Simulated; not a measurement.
**The vacancy V_Al in AlN (F-43m) at charge −1**

Wanted: the geometry of V_Al at charge −1 in AlN (F-43m), and the states that it brings. We take a cell of 54 host atoms with 1 Al taken out.

Program: an electronic-structure code. Level of theory: plane-wave PAW DFT, r2SCAN; relaxation and single points of a defect supercell at fixed charge in a uniform background. Results are calculated unless marked as measured.

## Step 1: Set-up

The cell holds 53 atoms: 26 Al and 27 N. Its edges and angles: a = 9.269 Å, b = 9.269 Å, c = 9.269 Å, α = 60.0°, β = 60.0°, γ = 60.0°. It derives from AlN (space group F-43m). Nearest the centre at fractional (0.333, 0.667, 0.667): N34 at 1.89 Å, N30 at 1.89 Å, N18 at 1.89 Å, N35 at 1.89 Å, Al23 at 3.09 Å, Al31 at 3.09 Å, Al5 at 3.09 Å, Al13 at 3.09 Å. The cell carries charge −1.

Structure file:

```xyz
53
Lattice="0.0000 6.5542 6.5542 6.5542 0.0000 6.5542 6.5542 6.5542 0.0000" Properties=species:S:1:pos:R:3 pbc="T T T"
Al    0.0000    0.0000    0.0000
N     1.0924    1.0924    1.0924
Al    2.1847    2.1847    0.0000
N     3.2771    3.2771    1.0924
Al    4.3695    4.3695    0.0000
N     5.4618    5.4618    1.0924
Al    2.1847    0.0000    2.1847
N     3.2771    1.0924    3.2771
Al    4.3695    2.1847    2.1847
N     5.4618    3.2771    3.2771
Al    6.5542    4.3695    2.1847
N     7.6466    5.4618    3.2771
Al    4.3695    0.0000    4.3695
N     5.4618    1.0924    5.4618
Al    6.5542    2.1847    4.3695
N     7.6466    3.2771    5.4618
Al    8.7389    4.3695    4.3695
N     9.8313    5.4618    5.4618
Al    0.0000    2.1847    2.1847
N     1.0924    3.2771    3.2771
Al    2.1847    4.3695    2.1847
N     3.2771    5.4618    3.2771
Al    4.3695    6.5542    2.1847
N     5.4618    7.6466    3.2771
Al    2.1847    2.1847    4.3695
N     3.2771    3.2771    5.4618
Al    4.3695    4.3695    4.3695
N     5.4618    5.4618    5.4618
Al    6.5542    6.5542    4.3695
N     7.6466    7.6466    5.4618
Al    4.3695    2.1847    6.5542
N     5.4618    3.2771    7.6466
Al    6.5542    4.3695    6.5542
N     7.6466    5.4618    7.6466
N     9.8313    7.6466    7.6466
Al    0.0000    4.3695    4.3695
N     1.0924    5.4618    5.4618
Al    2.1847    6.5542    4.3695
N     3.2771    7.6466    5.4618
Al    4.3695    8.7389    4.3695
N     5.4618    9.8313    5.4618
Al    2.1847    4.3695    6.5542
N     3.2771    5.4618    7.6466
Al    4.3695    6.5542    6.5542
N     5.4618    7.6466    7.6466
Al    6.5542    8.7389    6.5542
N     7.6466    9.8313    7.6466
Al    4.3695    4.3695    8.7389
N     5.4618    5.4618    9.8313
Al    6.5542    6.5542    8.7389
N     7.6466    7.6466    9.8313
Al    8.7389    8.7389    8.7389
N     9.8313    9.8313    9.8313
```

Known beforehand: the electronic dielectric constant, 4.64, and the static one, 8.51, computed on the host (DFPT, PBEsol, on the r2SCAN cell), and a cell off the functional's own equilibrium shifts the ionic part.

The cell's shortest repeat is 9.3 Å.

The run is spin-polarised, with the moment locked to 2 μB.

## Step 2: Geometry, r2SCAN

Each atom starts 0.05 Å or so off its site in a random direction: a symmetric start keeps its symmetry, and would miss off-centre moves and Jahn–Teller distortions. Forces are taken at one point at (¼, ¼, ¼). The cell holds 1 electron more than the neutral one, with a uniform background that keeps it neutral on the whole. The moment is locked at 2 μB to get this spin state; other moments, where tried, are runs of their own.

Contents of qm1_M2.relax/input.yaml:

```yaml
crystal:
  lattice:
    - [0.0, 6.55418986, 6.55418986]
    - [6.55418986, 0.0, 6.55418986]
    - [6.55418986, 6.55418986, 0.0]
  atoms:
    - { symbol: Al, position: [0.0, 0.0, 0.0] }
    - { symbol: "N", position: [0.08333333, 0.08333333, 0.08333333] }
    - { symbol: Al, position: [0.0, 0.0, 0.33333333] }
    - { symbol: "N", position: [0.08333333, 0.08333333, 0.41666667] }
    - { symbol: Al, position: [0.0, 0.0, 0.66666667] }
    - { symbol: "N", position: [0.08333333, 0.08333333, 0.75] }
    - { symbol: Al, position: [0.0, 0.33333333, 0.0] }
    - { symbol: "N", position: [0.08333333, 0.41666667, 0.08333333] }
    - { symbol: Al, position: [0.0, 0.33333333, 0.33333333] }
    - { symbol: "N", position: [0.08333333, 0.41666667, 0.41666667] }
    - { symbol: Al, position: [0.0, 0.33333333, 0.66666667] }
    - { symbol: "N", position: [0.08333333, 0.41666667, 0.75] }
    - { symbol: Al, position: [0.0, 0.66666667, 0.0] }
    - { symbol: "N", position: [0.08333333, 0.75, 0.08333333] }
    - { symbol: Al, position: [0.0, 0.66666667, 0.33333333] }
    - { symbol: "N", position: [0.08333333, 0.75, 0.41666667] }
    - { symbol: Al, position: [0.0, 0.66666667, 0.66666667] }
    - { symbol: "N", position: [0.08333333, 0.75, 0.75] }
    - { symbol: Al, position: [0.33333333, 0.0, 0.0] }
    - { symbol: "N", position: [0.41666667, 0.08333333, 0.08333333] }
    - { symbol: Al, position: [0.33333333, 0.0, 0.33333333] }
    - { symbol: "N", position: [0.41666667, 0.08333333, 0.41666667] }
    - { symbol: Al, position: [0.33333333, 0.0, 0.66666667] }
    - { symbol: "N", position: [0.41666667, 0.08333333, 0.75] }
    - { symbol: Al, position: [0.33333333, 0.33333333, 0.0] }
    - { symbol: "N", position: [0.41666667, 0.41666667, 0.08333333] }
    - { symbol: Al, position: [0.33333333, 0.33333333, 0.33333333] }
    - { symbol: "N", position: [0.41666667, 0.41666667, 0.41666667] }
    - { symbol: Al, position: [0.33333333, 0.33333333, 0.66666667] }
    - { symbol: "N", position: [0.41666667, 0.41666667, 0.75] }
    - { symbol: Al, position: [0.33333333, 0.66666667, 0.0] }
    - { symbol: "N", position: [0.41666667, 0.75, 0.08333333] }
    - { symbol: Al, position: [0.33333333, 0.66666667, 0.33333333] }
    - { symbol: "N", position: [0.41666667, 0.75, 0.41666667] }
    - { symbol: "N", position: [0.41666667, 0.75, 0.75] }
    - { symbol: Al, position: [0.66666667, 0.0, 0.0] }
    - { symbol: "N", position: [0.75, 0.08333333, 0.08333333] }
    - { symbol: Al, position: [0.66666667, 0.0, 0.33333333] }
    - { symbol: "N", position: [0.75, 0.08333333, 0.41666667] }
    - { symbol: Al, position: [0.66666667, 0.0, 0.66666667] }
    - { symbol: "N", position: [0.75, 0.08333333, 0.75] }
    - { symbol: Al, position: [0.66666667, 0.33333333, 0.0] }
    - { symbol: "N", position: [0.75, 0.41666667, 0.08333333] }
    - { symbol: Al, position: [0.66666667, 0.33333333, 0.33333333] }
    - { symbol: "N", position: [0.75, 0.41666667, 0.41666667] }
    - { symbol: Al, position: [0.66666667, 0.33333333, 0.66666667] }
    - { symbol: "N", position: [0.75, 0.41666667, 0.75] }
    - { symbol: Al, position: [0.66666667, 0.66666667, 0.0] }
    - { symbol: "N", position: [0.75, 0.75, 0.08333333] }
    - { symbol: Al, position: [0.66666667, 0.66666667, 0.33333333] }
    - { symbol: "N", position: [0.75, 0.75, 0.41666667] }
    - { symbol: Al, position: [0.66666667, 0.66666667, 0.66666667] }
    - { symbol: "N", position: [0.75, 0.75, 0.75] }
  host:
    repeats: [3, 3, 3]
    atoms:
      - { symbol: Al, position: [0.0, 0.0, 0.0] }
      - { symbol: "N", position: [0.25, 0.25, 0.25] }
total_charge: -1
basis:
  ecutwfc: 500
  xc_grid: 2
hamiltonian:
  xc: r2scan
  pseudopotentials: { kind: paw, paw: { folder: soft_1 } }
kpoints:
  mp_grid: { grid: [1, 1, 1], shift: [0.25, 0.25, 0.25] }
magnetization:
  spin_polarized: true
  initial_magnetization: 2
  spin_locking: { lock_magnetization: hard }
scf:
  occupations: { method: fixed }
  max_iter: 100
output:
  forces: true
  charged_corrections:
    epsilon: 4.64
    static_epsilon: 8.51
    defect_position: [0.333333, 0.666667, 0.666667]
relax:
  f_tol: 0.02
  max_steps: 80
  random_displacement: { amplitude: 0.05, seed: 6629 }
checkpoint:
  write: "../qm1_M2.relax.run"
  compress: false
  write_wavefunctions: true
  write_every: 100000
```

Started as:

```
> dft run input.yaml --threads 4 --pin off --max-ram 7536MiB --backend cpu --events-out ev --progress --plain --runs-dir out
```

Numbers of over 12 decimals in the logs are rounded to 6 here.

Log:

```text
[... repeated set-up lines and file paths are left out, and long positions are rounded to six places ...]
Warning: This run holds its total moment fixed (magnetization.spin_locking.lock_magnetization: hard) and mixes its density by anderson or broyden (scf.mixing.algorithm, typed or taken by auto). [...]
Engine: dft, aarch64-unknown-linux-gnu
Pseudopotentials: kind: paw
Pseudopotential: Al, paw, valence charge 3, recommended cutoff 500 eV (meta_gga), soft_1/Al.paw
Pseudopotential: N, paw, valence charge 5, recommended cutoff 500 eV (meta_gga), soft_1/N.paw
Functional definition: r2SCAN
  parameter k0 = 0.174
  parameter k1 = 0.065
  parameter a1 = 4.9479
  exchange = r2scan_x(k0 = k0, k1 = k1, a1 = a1)
  correlation = r2scan_c
Crystal: 53 atoms, lattice volume = 563.102 Å³
Basis set: ecut = 500 eV, 14331 PW (Γ), exchange–correlation on 144×144×144 points (8 copies of the dense FFT grid, shifted against one another)
Bands: 161, of which v1, the nominal top of the filled ones, is band 107 counted from 1 (106 counted from 0)
Symmetry: 1 space group operations
k-points: 1
Non-local potential: Al, projectors of the file, l = 0: 2, l = 1: 2, l = 2: 1
Non-local potential: N, projectors of the file, l = 0: 2, l = 1: 2, l = 2: 1
PAW form: soft (Blöchl's): semilocal exchange-correlation on the pseudo side does not see the compensation charge
PAW frozen core: Al, regenerated for the run's functional (the file was generated under x = pbe(κ = 0.804, μ = 0.219515), c = pbe(β = 0.066725))
PAW frozen core: N, regenerated for the run's functional (the file was generated under x = pbe(κ = 0.804, μ = 0.219515), c = pbe(β = 0.066725))
PAW one-centre angular grid: Al, 302 points (default); XC on 160 Gauss nodes
PAW one-centre angular grid: N, 302 points (default); XC on 160 Gauss nodes
Initial density: superposition of atomic densities (chi_scale 0.1, normalization cell, long waves kept (reshape's long-wave potential 0.13 eV rms))
Starting moments: Σ|m| = 2 μB on 53 of 53 sites
Initial wavefunctions: pseudopotential atomic-orbital guess
Functional: x = r2scan, c = r2scan; τ floored in thin density (d = 2e-4 eV/Å³)
SCF iter   1: F=—  HF=-24529.494405 eV  |F-HF|=—  |Δ(HF+E_count)|=         —  Δρ=6.63e-2 (↑6.52e-2 ↓6.63e-2)  dr2=1.15e2  dr2_τ=3.49e0  dr2_m=8.25e-1  M=2.000 μB ∫|m|=2.030 μB  β_m=1.20  ethr=3.10e-3  ⟨swp⟩=5.0  Hψ=1060  notcnv=0  defer=98
preconditioner: auto → Resta (q_TF=auto, 2.322 Å⁻¹)  ε∞=3.3  [insulator: Δε(μ)=0.146 eV  Ē_g=14.969 eV  n_scr=112 (ndim 8)  ℏωp=22.9 eV  f_vac=0.000  ε∞_Penn≈3.3]
spin=Collinear: Resta preconditioning applied to the charge; magnetization (m = ρ↑ − ρ↓) channel mixes plain (no charge-response kernel on spin).
SCF iter   2: F=—  HF=-24508.286839 eV  |F-HF|=—  |Δ(HF+E_count)|=    2.12e1  Δρ=3.45e-2 (↑3.45e-2 ↓3.44e-2)  dr2=3.24e1  dr2_τ=2.55e-1  dr2_m=8.14e-3  M=2.000 μB ∫|m|=2.250 μB  β_m=1.20  ethr=3.10e-3  ⟨swp⟩=3.0  Hψ=563  notcnv=0  defer=103  κ⁻¹=1.0e0(r=1)
SCF iter   3: F=—  HF=-24505.052990 eV  |F-HF|=—  |Δ(HF+E_count)|=    3.23e0  Δρ=1.85e-2 (↑1.77e-2 ↓1.85e-2)  dr2=4.57e0  dr2_τ=5.51e-2  dr2_m=5.79e-2  M=2.000 μB ∫|m|=2.350 μB  β_m=1.20  ethr=3.10e-3  ⟨swp⟩=2.5  Hψ=558  notcnv=0  defer=102  κ⁻¹=7.5e-2(r=2)
SCF iter   4: F=—  HF=-24505.623162 eV  |F-HF|=—  |Δ(HF+E_count)|=   5.70e-1  Δρ=1.78e-2 (↑1.22e-2 ↓1.78e-2)  dr2=3.70e0  dr2_τ=3.93e-2  dr2_m=1.78e-1  M=2.000 μB ∫|m|=2.355 μB  β_m=1.20  ethr=2.14e-3  ⟨swp⟩=2.0  Hψ=391  notcnv=0  defer=103  κ⁻¹=1.8e-2(r=3)
SCF iter   5: F=—  HF=-24505.688868 eV  |F-HF|=—  |Δ(HF+E_count)|=   6.57e-2  Δρ=1.70e-2 (↑1.09e-2 ↓1.70e-2)  dr2=3.59e0  dr2_τ=3.40e-2  dr2_m=1.73e-1  M=2.000 μB ∫|m|=2.357 μB  β_m=1.20  ethr=1.73e-3  ⟨swp⟩=2.0  Hψ=283  notcnv=0  defer=98  κ⁻¹=7.2e-3(r=4)
SCF iter   6: F=—  HF=-24505.718275 eV  |F-HF|=—  |Δ(HF+E_count)|=   2.94e-2  Δρ=1.64e-2 (↑1.05e-2 ↓1.64e-2)  dr2=3.41e0  dr2_τ=2.97e-2  dr2_m=1.54e-1  M=2.000 μB ∫|m|=2.350 μB  β_m=1.20  ethr=1.68e-3  ⟨swp⟩=2.0  Hψ=285  notcnv=0  defer=98  κ⁻¹=2.6e-3(r=5)
SCF iter   7: F=—  HF=-24505.725844 eV  |F-HF|=—  |Δ(HF+E_count)|=   7.57e-3  Δρ=1.52e-2 (↑1.01e-2 ↓1.52e-2)  dr2=3.04e0  dr2_τ=2.44e-2  dr2_m=1.16e-1  M=2.000 μB ∫|m|=2.341 μB  β_m=1.20  ethr=1.59e-3  ⟨swp⟩=1.0  Hψ=281  notcnv=0  defer=98  κ⁻¹=3.2e-4(r=6)
SCF iter   8: F=—  HF=-24505.782902 eV  |F-HF|=—  |Δ(HF+E_count)|=   5.71e-2  Δρ=2.04e-2 (↑5.64e-3 ↓2.04e-2)  dr2=3.79e0  dr2_τ=7.06e-2  dr2_m=5.30e-1  M=2.000 μB ∫|m|=2.407 μB  β_m=1.20  ethr=1.42e-3  ⟨swp⟩=3.0  Hψ=407  notcnv=0  defer=103  κ⁻¹=9.4e-5(r=7)
SCF iter   9: F=—  HF=-24505.815756 eV  |F-HF|=—  |Δ(HF+E_count)|=   3.29e-2  Δρ=1.93e-2 (↑3.04e-3 ↓1.93e-2)  dr2=3.50e0  dr2_τ=5.61e-2  dr2_m=4.89e-1  M=2.000 μB ∫|m|=2.423 μB  β_m=1.20  ethr=1.42e-3  ⟨swp⟩=2.0  Hψ=508  notcnv=0  defer=104  κ⁻¹=9.3e-5(r=8)
SCF iter  10: F=—  HF=-24505.805761 eV  |F-HF|=—  |Δ(HF+E_count)|=   9.99e-3  Δρ=1.38e-2 (↑1.88e-3 ↓1.38e-2)  dr2=1.81e0  dr2_τ=2.76e-2  dr2_m=2.45e-1  M=2.000 μB ∫|m|=2.376 μB  β_m=1.20  ethr=1.42e-3  ⟨swp⟩=2.0  Hψ=395  notcnv=0  defer=103  κ⁻¹=2.1e-4(r=8)
[...]
relax step   8: F+E_penalty+E_count = -24508.30556404 eV  Δ(F+E_penalty+E_count) = -1.869e-4 eV  max|allowed force component| = 1.286e-2 eV/Å  Δτ_max = 0.0036 Å  (9 SCF iters, accepted)
NSCF: frozen V_eff on 1 k-points
the band table was solved once a step of the walk had ended and its energy, with any forces and stress, was formed, with the checks that follow a solve (1920 applications of the Hamiltonian). They found nothing against the state; [...]
iter 1 solved again at ethr=1.88e-11 eV; its pass at ethr=3.10e-3 eV (dr2=4.02e-8 eV) is discarded
SCF iter   1: F=—  HF=-24508.305564 eV  |F-HF|=—  |Δ(HF+E_count)|=         —  Δρ=1.87e-6 (↑1.15e-6 ↓1.87e-6)  dr2=4.03e-8  dr2_τ=5.14e-10  dr2_m=2.77e-9  M=2.000 μB ∫|m|=2.318 μB  β_m=1.20  ethr=1.88e-11  ⟨swp⟩=1.0  Hψ=900  notcnv=0
SCF iter   2: F=-24508.305564 eV  HF=-24508.305564 eV  |F-HF|=3.01e-9  |Δ(HF+E_count)|=   9.85e-9  Δρ=1.32e-6 (↑8.65e-7 ↓1.32e-6)  dr2=2.79e-8  dr2_τ=1.74e-10  dr2_m=6.71e-10  M=2.000 μB ∫|m|=2.318 μB  ethr=1.88e-11  ⟨swp⟩=3.0  Hψ=667  notcnv=0
SCF 9 converged in 2 iterations: F = -24508.305564 eV  dr2 = 2.79e-8
NSCF: frozen V_eff on 1 k-points
the band table was solved once a step of the walk had ended and its energy, with any forces and stress, was formed, with the checks that follow a solve (1302 applications of the Hamiltonian). They found nothing against the state; [...]
SCF converged after 2 iterations
Stability not checked: this state was not tested for a lower state beside it, because the mixer in use, unlike msr1, does not test its closes by its own steps (another_mixer; see scf.mixing.algorithm and scf.lower_state_search)
Magnetization: 2.0000 μB (108.0000 up, 106.0000 down)
Absolute magnetization: 2.3229 μB (∫|ρ↑−ρ↓|, with the PAW one-centre terms)
Spin contamination: 0.0244 ħ² per cell (⟨S²⟩ above its minimum at these occupations)
Per-site moments (μB) at R_I (Å): [(-2.4248956806470924e-6, 0.778718), (-0.000405519, 0.780529), (2.030737254301865e-5, 0.779250), [... 50 left out ...]
Free energy (F): -24508.305564 eV
Harris-Foulkes:  -24508.305564 eV  (|F-HF|=3.01e-9)
Internal energy: -24508.305564 eV  (E = F + TS)
E sigma→0 (E₀):  -24508.305564 eV
Fermi energy:    7.884677 (↑ 7.640290, ↓ 7.884677) eV
--- Per-component energies (eV) ---
  E_band       = 241.504667
  E_kinetic    = 4247.695115
  E_local      = -5865.395067  (includes V_loc(G=0)·N_el)
  E_nonlocal   = 1172.963230
  E_hartree    = 2168.567273
  E_xc         = -2568.824278
  E_vxc        = -3156.478194  (∫ρ·V_xc dr)
  E_paw        = -15861.737794  (= ΣΔE_a)
  E_vpaw       = -663.332018  (= ΣTr[D̂ρ^β])
  E_aug_tail   = -0.000196  (compensation charges beyond the density's cutoff)
  E_vtau       = 168.917280  (kinetic-family band-sum trace: ∫τ·v_τ [+ j·A + Jᵃ·Aᵃ] dr)
  E_ewald      = -7799.212788
  E_core_change = -2.361060  (= ΣΔE_core)
  E_smearing   = -0.000000  (= −TS)
  E_closure    = -0.000000  (closes the sum)
  E_deformation_potential = -16.755607  (in the stress; not in F)
  Σ components = -24508.305564   (vs F -24508.305564, Δ=0.00e0)
--- Forces (eV/Å), atoms counted from 1 ---
  atom   1  Al    -0.00166766    -0.00011402    -0.00261929
  atom   2  N     -0.00178104     0.00220639     0.00240416
  [... 2 atoms left out ...]
  atom   5  Al    -0.00288868    -0.00242723    -0.00878195
  [... 7 atoms left out ...]
  atom  13  Al    -0.00310642    -0.01020464    -0.00397077
  [... 4 atoms left out ...]
  atom  18  N      0.00112669     0.00204587     0.00049375
  [... 4 atoms left out ...]
  atom  23  Al    -0.00365961    -0.00242528     0.00228227
  [... 1 atom left out ...]
  atom  25  Al    -0.00261990    -0.00669100    -0.00165535
  [... 4 atoms left out ...]
  atom  30  N     -0.00036013    -0.00022984     0.00550329
  atom  31  Al     0.00098716     0.00265436    -0.00358900
  [... 2 atoms left out ...]
  atom  34  N      0.00002548     0.00445730     0.00031245
  atom  35  N      0.00095432    -0.00060428     0.00048887
  [... 16 atoms left out ...]
  atom  52  Al     0.00050782     0.00179922     0.00326815
  [... 1 atom left out ...]
  max |Σ_I F_I| component: 5.61e-3 eV/Å
--- Charged-cell corrections in eV (Makov–Payne, q = -1.000 e, ε = 8.510) ---
  F (periodic)     = -24508.305564  (uncorrected; the corrections below are reported, never added to it)
  E_corr1          = +0.295917  (monopole, q²α_M/2εL)
  F Makov-Payne    = -24508.009647  (F + E_corr1; no measured alignment; for a localised charge, not one spread in a band: unchecked)
  no potential alignment in this run, which stands beside a crystal: run the host's input off dft write-host-input, and read the two finished runs by dft place-levels (neither reads a slab, a wire or a sheet, whose cell leaves a vacuum)
--- Band table (eV) ---
  k-point 0 ↑: bands = ["-9.3325", "-8.6075", "-8.2185", "-8.2178", [... 153 left out ...] "17.6867", "17.7352", "18.2460", "18.5695"]
  k-point 0 ↓: bands = ["-9.2728", "-8.5510", "-8.1587", "-8.1580", [... 153 left out ...] "17.7675", "17.7746", "18.2648", "18.5782"]
--- Relaxed structure (8 steps of the walk, 8 accepted, 0 SCFs on fresh bases) ---
  F+E_penalty+E_count = -24508.30556404 eV   max|allowed force component| = 1.286e-2 eV/Å
  atoms:
    - { symbol: Al, position: [0.000852, -0.000468, -0.000819] }
    - { symbol: N, position: [0.083561, 0.083849, 0.083510] }
    [... 2 atoms left out ...]
    - { symbol: Al, position: [0.002198, 0.001297, 0.665526] }
    [... 7 atoms left out ...]
    - { symbol: Al, position: [0.002223, 0.665858, 0.000962] }
    [... 4 atoms left out ...]
    - { symbol: N, position: [0.054096, 0.759553, 0.759214] }
    [... 4 atoms left out ...]
    - { symbol: Al, position: [0.335753, -0.007172, 0.668863] }
    [... 1 atom left out ...]
    - { symbol: Al, position: [0.332475, 0.335576, 0.000969] }
    [... 4 atoms left out ...]
    - { symbol: N, position: [0.426123, 0.387446, 0.759265] }
    - { symbol: Al, position: [0.335776, 0.669193, -0.007525] }
    [... 2 atoms left out ...]
    - { symbol: N, position: [0.426140, 0.759569, 0.387094] }
    - { symbol: N, position: [0.423215, 0.756584, 0.756249] }
    [... 16 atoms left out ...]
    - { symbol: Al, position: [0.659450, 0.669169, 0.668849] }
    [... 1 atom left out ...]
```

It took 2.7 min on 4 threads of Arm Neoverse V2, shared host; peak memory 1.8 GiB.

Step by step:

```tsv
step	energy less that of the first step (eV)	largest force component (eV/Å)
1	0.0000	2.2851
2	-1.8103	1.3652
3	-1.9352	1.9322
4	-2.5048	0.3069
5	-2.5227	0.0778
6	-2.5262	0.0392
7	-2.5269	0.0219
8	-2.5271	0.0129
```

The atoms that moved most (Å, from the sites as typed, ahead of the random displacement):

```tsv
atom	dx	dy	dz	length
N34	-0.131	-0.131	0.123	0.223
N30	-0.131	0.123	-0.131	0.222
N18	0.123	-0.131	-0.130	0.222
N35	0.084	0.085	0.085	0.146
Al31	-0.033	-0.033	0.031	0.056
Al23	-0.032	0.031	-0.033	0.055
Al52	0.031	-0.032	-0.032	0.055
Al46	0.008	0.001	0.022	0.023
```

The largest force component ends at 0.0129 eV/Å, within the tolerance of 0.02 eV/Å. The energy fell by 2.53 eV, counted from the randomly displaced start.

The atoms nearest to the centre after the run:

```tsv
atom	distance (Å)
N35	2.039
N30	2.113
N18	2.113
N34	2.116
Al31	3.043
Al52	3.045
Al23	3.045
Al25	3.084
Al13	3.084
Al46	3.084
Al5	3.086
Al50	3.086
Al21	3.087
Al17	3.106
Al29	3.106
Al33	3.108
```

(Part 1 of 2 ends here.)

[Logs are printed without paths, hosts, clocks, repeated set-up lines and the standing remarks that a program may print on its own settings, such as how far it seeks lower states.]

[Hosts, paths, dates, database ids (printed as entryN), source tags and the programs' standing remarks are cut or masked in the printed files.]

[A defect's name tells the site on which it was built; relaxed atoms can leave that site.]

[For some hosts the program warned that the k-mesh of the response run may be too coarse for force constants and the static dielectric constant; such warnings are not shown here.]
